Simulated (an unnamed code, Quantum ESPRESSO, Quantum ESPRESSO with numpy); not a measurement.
# BP: band edges in two programs, part 3 of 4

How far can the band-edge numbers of BP be trusted? Compute them twice, with different programs.

Quantum ESPRESSO 7.5 and the unnamed code; DFT LDA, scalar-relativistic, plane waves, GBRV ultrasoft pseudopotentials (the session's first sound run).

So far, gap (eV): step 4 (effective masses, Quantum ESPRESSO) 1.18.

## (6) Deformation potentials, Quantum ESPRESSO

Levels of different cells share no zero. Differences between bands need none; single edges are taken against the potential at the nuclei.

Numbers from this step:

| Quantity | Value |
| --- | --- |
| bulk modulus | 156.6 GPa |
| conduction volume potential | 3.45 eV, from the electrostatic potential at the nuclei |
| valence volume potential | 2.231 eV, from the electrostatic potential at the nuclei |
| C11 | 333.6 GPa |
| C12 | 67.7 GPa |
| C44 | 183 GPa |
| shear deformation potential b | -3.247 eV (Bir-Pikus, valence band at Γ) |
| shear deformation potential d | -4.677 eV (Bir-Pikus, valence band at Γ) |
| Ξu of the Δ valleys | 12.85 eV, Herring-Vogt Xi_u of that conduction valley |
| effective acoustic potentials | 8.78, 7.36 eV, electrons and holes, as the scattering model takes them: the volume part, with a shear part where a uniaxial potential or b and d were obtained; below cubic symmetry the r.m.s. over the strain directions that were run, each counted once |
| volume deformation potential of the gap | 1.218 eV, dE_gap/dlnV |
| pressure coefficient of the gap | -7.8 meV/GPa |

Central differences at +-0.01; hydro per unit volume strain; trig: xy = yz = xz; mean over a degenerate set; potential at the nuclei: smooth potential under a Gaussian of 0.2 Å, mean over atoms; neither reference gives absolute potentials. Deformation, by row:

| strain | band | point | kx (Å⁻¹) | ky (Å⁻¹) | kz (Å⁻¹) | dE/d(strain), from the electrostatic potential at the nuclei (eV) | the same from the deepest semicore band (eV) | lowest branch less the mean (eV) | highest branch less the mean (eV) |
| --- | --- | --- | --- | --- | --- | --- | --- | --- | --- |
| hydro | conduction | Γ-X 0.83 | 1.142 | 0 | 0 | 3.45 | - | - | - |
| hydro | valence | Γ | 0 | 0 | 0 | 2.231 | - | 0 | 0 |
| zz | conduction | Γ-X 0.83 | 1.142 | 0 | 0 | -0.834 | - | - | - |
| zz | conduction | Γ-X 0.83 | 0 | 0 | 1.142 | 12.02 | - | - | - |
| zz | valence | Γ | 0 | 0 | 0 | 2.231 | - | -6.494 | 3.247 |
| trig | conduction | Γ-X 0.83 | 1.142 | 0 | 0 | 0.214 | - | - | - |
| trig | valence | Γ | 0 | 0 | 0 | 0 | - | -16.2 | 8.1 |

One per cent more volume, by uniform scaling, moves the gap of 1.18 eV by +12 meV.

## (7) Zone-centre phonons and dielectric response, Quantum ESPRESSO

Polar scattering is set by the two dielectric constants and the longitudinal optical modes, which linear response at the zone centre gives.

This step: DFT LDA, scalar-relativistic, plane waves, GBRV ultrasoft pseudopotentials (Quantum ESPRESSO 7.5).

The input, ph.in:

```
phonons
 &inputph
    prefix='x',
    outdir='./tmp',
    fildyn='g.dyn',
    tr2_ph=1.0d-16,
    epsil=.true.,
 /
0.000000000 0.000000000 0.000000000
```

The input, scf.in:

```
 &control
    calculation='scf',
    prefix='x',
    outdir='./tmp',
    pseudo_dir='./pseudo',
    tprnfor=.true.,
    tstress=.true.,
 /
 &system
    ibrav=0,
    nat=2,
    ntyp=2,
    ecutwfc=40.0,
    ecutrho=240.0,
    occupations='fixed',
    nbnd=6,
 /
 &electrons
    conv_thr=1.0d-12,
    mixing_beta=0.7,
    electron_maxstep=100,
 /
ATOMIC_SPECIES
 B      10.8100  B.upf
 P      30.9738  P.upf
CELL_PARAMETERS angstrom
     0.000000000    2.269000000    2.269000000
     2.269000000    0.000000000    2.269000000
     2.269000000    2.269000000    0.000000000
ATOMIC_POSITIONS crystal
 B      0.000000000   0.000000000   0.000000000
 P      0.250000000   0.250000000   0.250000000
K_POINTS automatic
 10 10 10 0 0 0
```

Command:

```sh
$ OMP_NUM_THREADS=1 mpirun -n 4 ph.x -nk 4 -in ph.in > ph.out
```

The program printed:

```text
[banner, memory and clock lines left out]
Program PHONON v.7.5

     ./tmp/x.save/

     IMPORTANT: XC functional enforced from input :
     Exchange-correlation= PZ
                           (   1   1   0   0   0   0   0)
     Any further DFT definition will be discarded
     Please, verify this is what you really want

     G-vector sticks info

     Reading collected, re-writing distributed wavefunctions in ./tmp/

     Number and degeneracy of irreps per q-point
       N         xq(1)         xq(2)         xq(3)   N irreps
       1   0.000000000   0.000000000   0.000000000       2
        3   3

     Calculation of q =    0.0000000   0.0000000   0.0000000

     phonons

     bravais-lattice index     =            0
     lattice parameter (alat)  =       6.0638  a.u.
     unit-cell volume          =     157.6631 (a.u.)^3
     number of atoms/cell      =            2
     number of atomic types    =            2
     kinetic-energy cut-off    =      40.0000  Ry
     charge density cut-off    =     240.0000  Ry
     convergence threshold     =      1.0E-16
     beta                      =       0.7000
     number of iterations used =            4
     Exchange-correlation= PZ
                           (   1   1   0   0   0   0   0)

     celldm(1)=    6.06385  celldm(2)=    0.00000  celldm(3)=    0.00000
     celldm(4)=    0.00000  celldm(5)=    0.00000  celldm(6)=    0.00000

     crystal axes: (cart. coord. in units of alat)
               a(1) = (  0.0000  0.7071  0.7071 )
               a(2) = (  0.7071  0.0000  0.7071 )
               a(3) = (  0.7071  0.7071  0.0000 )

     reciprocal axes: (cart. coord. in units 2 pi/alat)
               b(1) = ( -0.7071  0.7071  0.7071 )
               b(2) = (  0.7071 -0.7071  0.7071 )
               b(3) = (  0.7071  0.7071 -0.7071 )

     Atoms inside the unit cell:

     Cartesian axes

     site n.  atom      mass           positions (alat units)
        1  B      10.8100   tau(    1) = (    0.00000    0.00000    0.00000  )
        2  P      30.9738   tau(    2) = (    0.35355    0.35355    0.35355  )

     Computing dynamical matrix for
                    q = (   0.0000000   0.0000000   0.0000000 )

     25 Sym.Ops. (with q -> -q+G )

     G cutoff =  223.5364  (   9841 G-vectors)     FFT grid: ( 30, 30, 30)
     G cutoff =  149.0243  (   5329 G-vectors)  smooth grid: ( 25, 25, 25)
     number of k points=    47
                       cart. coord. in units 2pi/alat
        k(    1) = (   0.0000000   0.0000000   0.0000000), wk =   0.0020000
        k(    2) = (   0.0707107   0.0707107  -0.0707107), wk =   0.0160000
        k(    3) = (   0.1414214   0.1414214  -0.1414214), wk =   0.0160000
        k(    4) = (   0.2121320   0.2121320  -0.2121320), wk =   0.0160000
        k(    5) = (   0.2828427   0.2828427  -0.2828427), wk =   0.0160000
        k(    6) = (  -0.3535534  -0.3535534   0.3535534), wk =   0.0080000
        k(    7) = (   0.1414214  -0.0000000   0.0000000), wk =   0.0120000
        k(    8) = (   0.2121320   0.0707107  -0.0707107), wk =   0.0480000
        k(    9) = (   0.2828427   0.1414214  -0.1414214), wk =   0.0480000
        k(   10) = (   0.3535534   0.2121320  -0.2121320), wk =   0.0480000
        k(   11) = (  -0.2828427  -0.4242641   0.4242641), wk =   0.0480000
        k(   12) = (  -0.2121320  -0.3535534   0.3535534), wk =   0.0480000
        k(   13) = (  -0.1414214  -0.2828427   0.2828427), wk =   0.0480000
        k(   14) = (  -0.0707107  -0.2121320   0.2121320), wk =   0.0480000
        k(   15) = (   0.0000000  -0.1414214   0.1414214), wk =   0.0240000
        k(   16) = (   0.2828427  -0.0000000   0.0000000), wk =   0.0120000
[...]
k(   40) = (   0.0000000  -0.2828427   0.4242641), wk =   0.0480000
        k(   41) = (  -0.1414214  -0.5656854   0.7071068), wk =   0.0480000
        k(   42) = (  -0.0707107  -0.4949747   0.6363961), wk =   0.0960000
        k(   43) = (  -0.0000000  -0.4242641   0.5656854), wk =   0.0480000
        k(   44) = (  -0.7071068   0.1414214   0.0000000), wk =   0.0240000
        k(   45) = (  -0.1414214  -0.4242641   0.7071068), wk =   0.0480000
        k(   46) = (  -0.0707107  -0.3535534   0.6363961), wk =   0.0480000
        k(   47) = (  -0.7071068   0.2828427   0.0000000), wk =   0.0240000

     PseudoPot. # 1 for B  read from file:
     ./pseudo/B.upf
     Pseudo is Ultrasoft + core correction, Zval =  3.0
     Using radial grid of  781 points,  4 beta functions with:
                l(1) =   0
                l(2) =   0
                l(3) =   1
                l(4) =   1
     Q(r) pseudized with  8 coefficients,  rinner =    1.100   1.100   1.100

     PseudoPot. # 2 for P  read from file:
     ./pseudo/P.upf
     Pseudo is Ultrasoft + core correction, Zval =  5.0
     Using radial grid of  903 points,  6 beta functions with:
                l(1) =   0
                l(2) =   0
                l(3) =   1
                l(4) =   1
                l(5) =   2
                l(6) =   2
     Q(r) pseudized with  8 coefficients,  rinner =    1.300   1.300   1.300
                                                       1.300   1.300

     Mode symmetry, T_d (-43m)  point group:

     Electric field:
     Dielectric constant
     Born effective charges as d Force / d E

     Atomic displacements:
     There are    2 irreducible representations

     Representation     1      3 modes -  To be done

     Representation     2      3 modes -  To be done

     Alpha used in Ewald sum =   2.5000

     Electric Fields Calculation

      thresh= 1.000E-02 alpha_mix =  0.700 |ddv_scf|^2 =  2.031E-07

      thresh= 4.506E-05 alpha_mix =  0.700 |ddv_scf|^2 =  3.479E-09

      thresh= 5.898E-06 alpha_mix =  0.700 |ddv_scf|^2 =  8.939E-11

      thresh= 9.454E-07 alpha_mix =  0.700 |ddv_scf|^2 =  2.855E-13

      thresh= 5.343E-08 alpha_mix =  0.700 |ddv_scf|^2 =  1.576E-14

      thresh= 1.255E-08 alpha_mix =  0.700 |ddv_scf|^2 =  4.968E-17

     End of electric fields calculation

          Dielectric constant in cartesian axis

          (       9.292300291       0.000000000       0.000000000 )
          (       0.000000000       9.292300291       0.000000000 )
          (       0.000000000       0.000000000       9.292300291 )

          Effective charges (d Force / dE) in cartesian axis without acoustic sum rule applied (asr)

           atom    1  B     Mean Z*:       -0.53813
      Ex  (       -0.53813       -0.00000       -0.00000 )
      Ey  (       -0.00000       -0.53813       -0.00000 )
      Ez  (       -0.00000       -0.00000       -0.53813 )
           atom    2  P     Mean Z*:        0.52280
      Ex  (        0.52280        0.00000        0.00000 )
      Ey  (       -0.00000        0.52280       -0.00000 )
      Ez  (        0.00000       -0.00000        0.52280 )

          Effective charges Sum: Mean:       -0.01534
             -0.01534       -0.00000       -0.00000
             -0.00000       -0.01534       -0.00000
             -0.00000       -0.00000       -0.01534

          Effective charges (d Force / dE) in cartesian axis with asr applied:
           atom    1  B     Mean Z*:       -0.53046
      E*x (       -0.53046       -0.00000       -0.00000 )
      E*y (       -0.00000       -0.53046       -0.00000 )
      E*z (       -0.00000       -0.00000       -0.53046 )
           atom    2  P     Mean Z*:        0.53046
      E*x (        0.53046        0.00000        0.00000 )
      E*y (        0.00000        0.53046        0.00000 )
      E*z (        0.00000        0.00000        0.53046 )

     Representation #   1 modes #   1   2   3

     Self-consistent Calculation

      thresh= 1.000E-02 alpha_mix =  0.700 |ddv_scf|^2 =  6.905E-08

      thresh= 2.628E-05 alpha_mix =  0.700 |ddv_scf|^2 =  2.531E-09

      thresh= 5.031E-06 alpha_mix =  0.700 |ddv_scf|^2 =  1.595E-10

      thresh= 1.263E-06 alpha_mix =  0.700 |ddv_scf|^2 =  2.586E-13

      thresh= 5.085E-08 alpha_mix =  0.700 |ddv_scf|^2 =  1.058E-14

      thresh= 1.029E-08 alpha_mix =  0.700 |ddv_scf|^2 =  3.147E-17

     End of self-consistent calculation

     Convergence has been achieved

     Representation #   2 modes #   4   5   6

     Self-consistent Calculation

      thresh= 1.000E-02 alpha_mix =  0.700 |ddv_scf|^2 =  7.212E-08

      thresh= 2.685E-05 alpha_mix =  0.700 |ddv_scf|^2 =  1.204E-09

      thresh= 3.470E-06 alpha_mix =  0.700 |ddv_scf|^2 =  9.242E-11

      thresh= 9.614E-07 alpha_mix =  0.700 |ddv_scf|^2 =  1.418E-13

      thresh= 3.765E-08 alpha_mix =  0.700 |ddv_scf|^2 =  4.222E-15

      thresh= 6.498E-09 alpha_mix =  0.700 |ddv_scf|^2 =  1.863E-17

     End of self-consistent calculation

     Convergence has been achieved

     Number of q in the star =    1
     List of q in the star:
          1   0.000000000   0.000000000   0.000000000

          Dielectric constant in cartesian axis

          (       9.292300291       0.000000000       0.000000000 )
          (       0.000000000       9.292300291       0.000000000 )
          (       0.000000000       0.000000000       9.292300291 )

          Effective charges (d Force / dE) in cartesian axis without acoustic sum rule applied (asr)

           atom    1  B     Mean Z*:       -0.53813
      Ex  (       -0.53813       -0.00000       -0.00000 )
      Ey  (       -0.00000       -0.53813       -0.00000 )
      Ez  (       -0.00000       -0.00000       -0.53813 )
           atom    2  P     Mean Z*:        0.52280
      Ex  (        0.52280        0.00000        0.00000 )
      Ey  (       -0.00000        0.52280       -0.00000 )
      Ez  (        0.00000       -0.00000        0.52280 )

          Effective charges Sum: Mean:       -0.01534
             -0.01534       -0.00000       -0.00000
             -0.00000       -0.01534       -0.00000
             -0.00000       -0.00000       -0.01534

          Effective charges (d Force / dE) in cartesian axis with asr applied:
           atom    1  B     Mean Z*:       -0.53046
      E*x (       -0.53046       -0.00000       -0.00000 )
      E*y (       -0.00000       -0.53046       -0.00000 )
      E*z (       -0.00000       -0.00000       -0.53046 )
           atom    2  P     Mean Z*:        0.53046
      E*x (        0.53046        0.00000        0.00000 )
      E*y (        0.00000        0.53046        0.00000 )
      E*z (        0.00000        0.00000        0.53046 )

     Diagonalizing the dynamical matrix

     q = (    0.000000000   0.000000000   0.000000000 )

 **************************************************************************
     freq (    1) =      -0.270866 [THz] =      -9.035102 [cm-1]
     freq (    2) =      -0.270866 [THz] =      -9.035102 [cm-1]
     freq (    3) =      -0.270866 [THz] =      -9.035102 [cm-1]
     freq (    4) =      23.866172 [THz] =     796.089817 [cm-1]
     freq (    5) =      23.866172 [THz] =     796.089817 [cm-1]
     freq (    6) =      23.866172 [THz] =     796.089817 [cm-1]
 **************************************************************************

     Mode symmetry, T_d (-43m)  point group:

     freq (   1-   3) =         -9.0  [cm-1]   --> T_2  G_15 P_4   I+R
     freq (   4-   6) =        796.1  [cm-1]   --> T_2  G_15 P_4   I+R
```

Numbers from this step:

```
Γ frequencies : -9.04, -9.04, -9.04, 796.1, 796.1, 796.1 cm⁻¹ (negative: imaginary), no sum rule, no LO-TO term
Γ symmetry    : T_2 G_15 P_4 I+R, T_2 G_15 P_4 I+R, T_2 G_15 P_4 I+R, T_2 G_15 P_4 I+R, T_2 G_15 P_4 I+R, T_2 G_15 P_4 I+R
```

ε∞:

```
9.29 0.00 0.00
0.00 9.29 0.00
0.00 0.00 9.29
```

Born charge (rows field, columns displacement), before the sum rule (e), principal values of the symmetric part by kind of site:

```
atom  atoms with these values      low   middle     high     mean
  B1                        1  -0.5381  -0.5381  -0.5381  -0.5381
  P2                        1   0.5228   0.5228   0.5228   0.5228
```

In full for B1:

```
-0.5381  0.0000  0.0000
 0.0000 -0.5381  0.0000
 0.0000  0.0000 -0.5381
```

Normalised displacements of the dynamical-matrix file; no sum rule. The modes at Γ (shares of kinetic energy by element, %) (negative means imaginary):

```csv
mode,frequency (cm⁻¹),symmetry,B %,P %
1,-9.0,T_2 G_15 P_4 I+R,26,74
2,-9.0,T_2 G_15 P_4 I+R,26,74
3,-9.0,T_2 G_15 P_4 I+R,26,74
4,796.1,T_2 G_15 P_4 I+R,74,26
5,796.1,T_2 G_15 P_4 I+R,74,26
6,796.1,T_2 G_15 P_4 I+R,74,26
```

Displacements in mode 6 (796.1 cm⁻¹), the largest set to 1:
```
B1  -0.29  0.49  1.00
P2   0.10 -0.17 -0.35
```

The three lowest modes stand at up to 9 cm⁻¹ in size, where pure translations would give zero.

## (8) Modes, infrared intensities and the static constant, Quantum ESPRESSO

The dynamical matrix is diagonalised with the sum rule, and the modes' dipoles give the ionic part of the static constant.

The input, dynmat.in:

```
 &input
    fildyn='g.dyn',
    asr='simple',
    fileig='dynmat.eig',
    lperm=.true.,
 /
```

Command:

```sh
$ dynmat.x -in dynmat.in > dynmat.out
```

The program printed:

```text
[banner, memory and clock lines left out]
Program DYNMAT v.7.5

     Reading Dynamical Matrix from file g.dyn
     ...Force constants read
     ...epsilon and Z* read
     A direction for q was not specified:TO-LO splitting will be absent

     Polarizability (A^3 units)
     multiply by 0.265668 for Clausius-Mossotti correction
        15.416957    0.000000    0.000000
         0.000000   15.416957    0.000000
         0.000000    0.000000   15.416957

     IR activities are in (D/A)^2/amu units

# mode   [cm-1]    [THz]      IR
    1     -0.00   -0.0000    0.0000
    2     -0.00   -0.0000    0.0000
    3      0.00    0.0000    0.0000
    4    796.20   23.8694    0.8102
    5    796.20   23.8694    0.8102
    6    796.20   23.8694    0.8102

Electronic dielectric permittivity tensor (relative, adimensional)
         9.292300    0.000000    0.000000
         0.000000    9.292300    0.000000
         0.000000    0.000000    9.292300

 ... with zone-center polar mode contributions
         9.408967   -0.000000   -0.000000
        -0.000000    9.408967    0.000000
        -0.000000    0.000000    9.408967
```

Numbers from this step:

```
frequencies : 0, 0, 0, 796.2, 796.2, 796.2 cm⁻¹
```

Unit eigenvectors of the mass-weighted matrix after the sum rule; no LO-TO term. Modes at Γ, with each element's share of the kinetic energy:

```csv
mode,frequency (cm⁻¹),symmetry,B %,P %
1,0.0,T_2 G_15 P_4 I+R,26,74
2,0.0,T_2 G_15 P_4 I+R,26,74
3,0.0,T_2 G_15 P_4 I+R,26,74
4,796.2,T_2 G_15 P_4 I+R,74,26
5,796.2,T_2 G_15 P_4 I+R,74,26
6,796.2,T_2 G_15 P_4 I+R,74,26
```

Each mode apart, no LO-TO term. Infrared lines, with heights relative to the strongest:

| position (cm⁻¹) | lines merged | label | IR intensity, relative |
| --- | --- | --- | --- |
| 796 | 3 | T_2 G_15 P_4 I+R | 100 |

ε₀ (ions relaxed, fixed cell):

```
9.41 0.00 0.00
0.00 9.41 0.00
0.00 0.00 9.41
```

The highest mode in this list at Γ, 796.2 cm⁻¹, is mostly motion of B (74 % of the kinetic energy). The infrared spectrum is led by the line at 796 cm⁻¹ (T_2 G_15 P_4 I+R).

(Part 3 of 4 ends here.)

[Launcher and loader lines and one remark on files are left out of these logs.]

[Logs are printed without paths, hosts, clocks, repeated set-up lines and the standing remarks that a program may print on its own settings, such as how far it seeks lower states.]

[Hosts, paths, dates, database ids (printed as entryN), source tags and the programs' standing remarks are cut or masked in the printed files.]
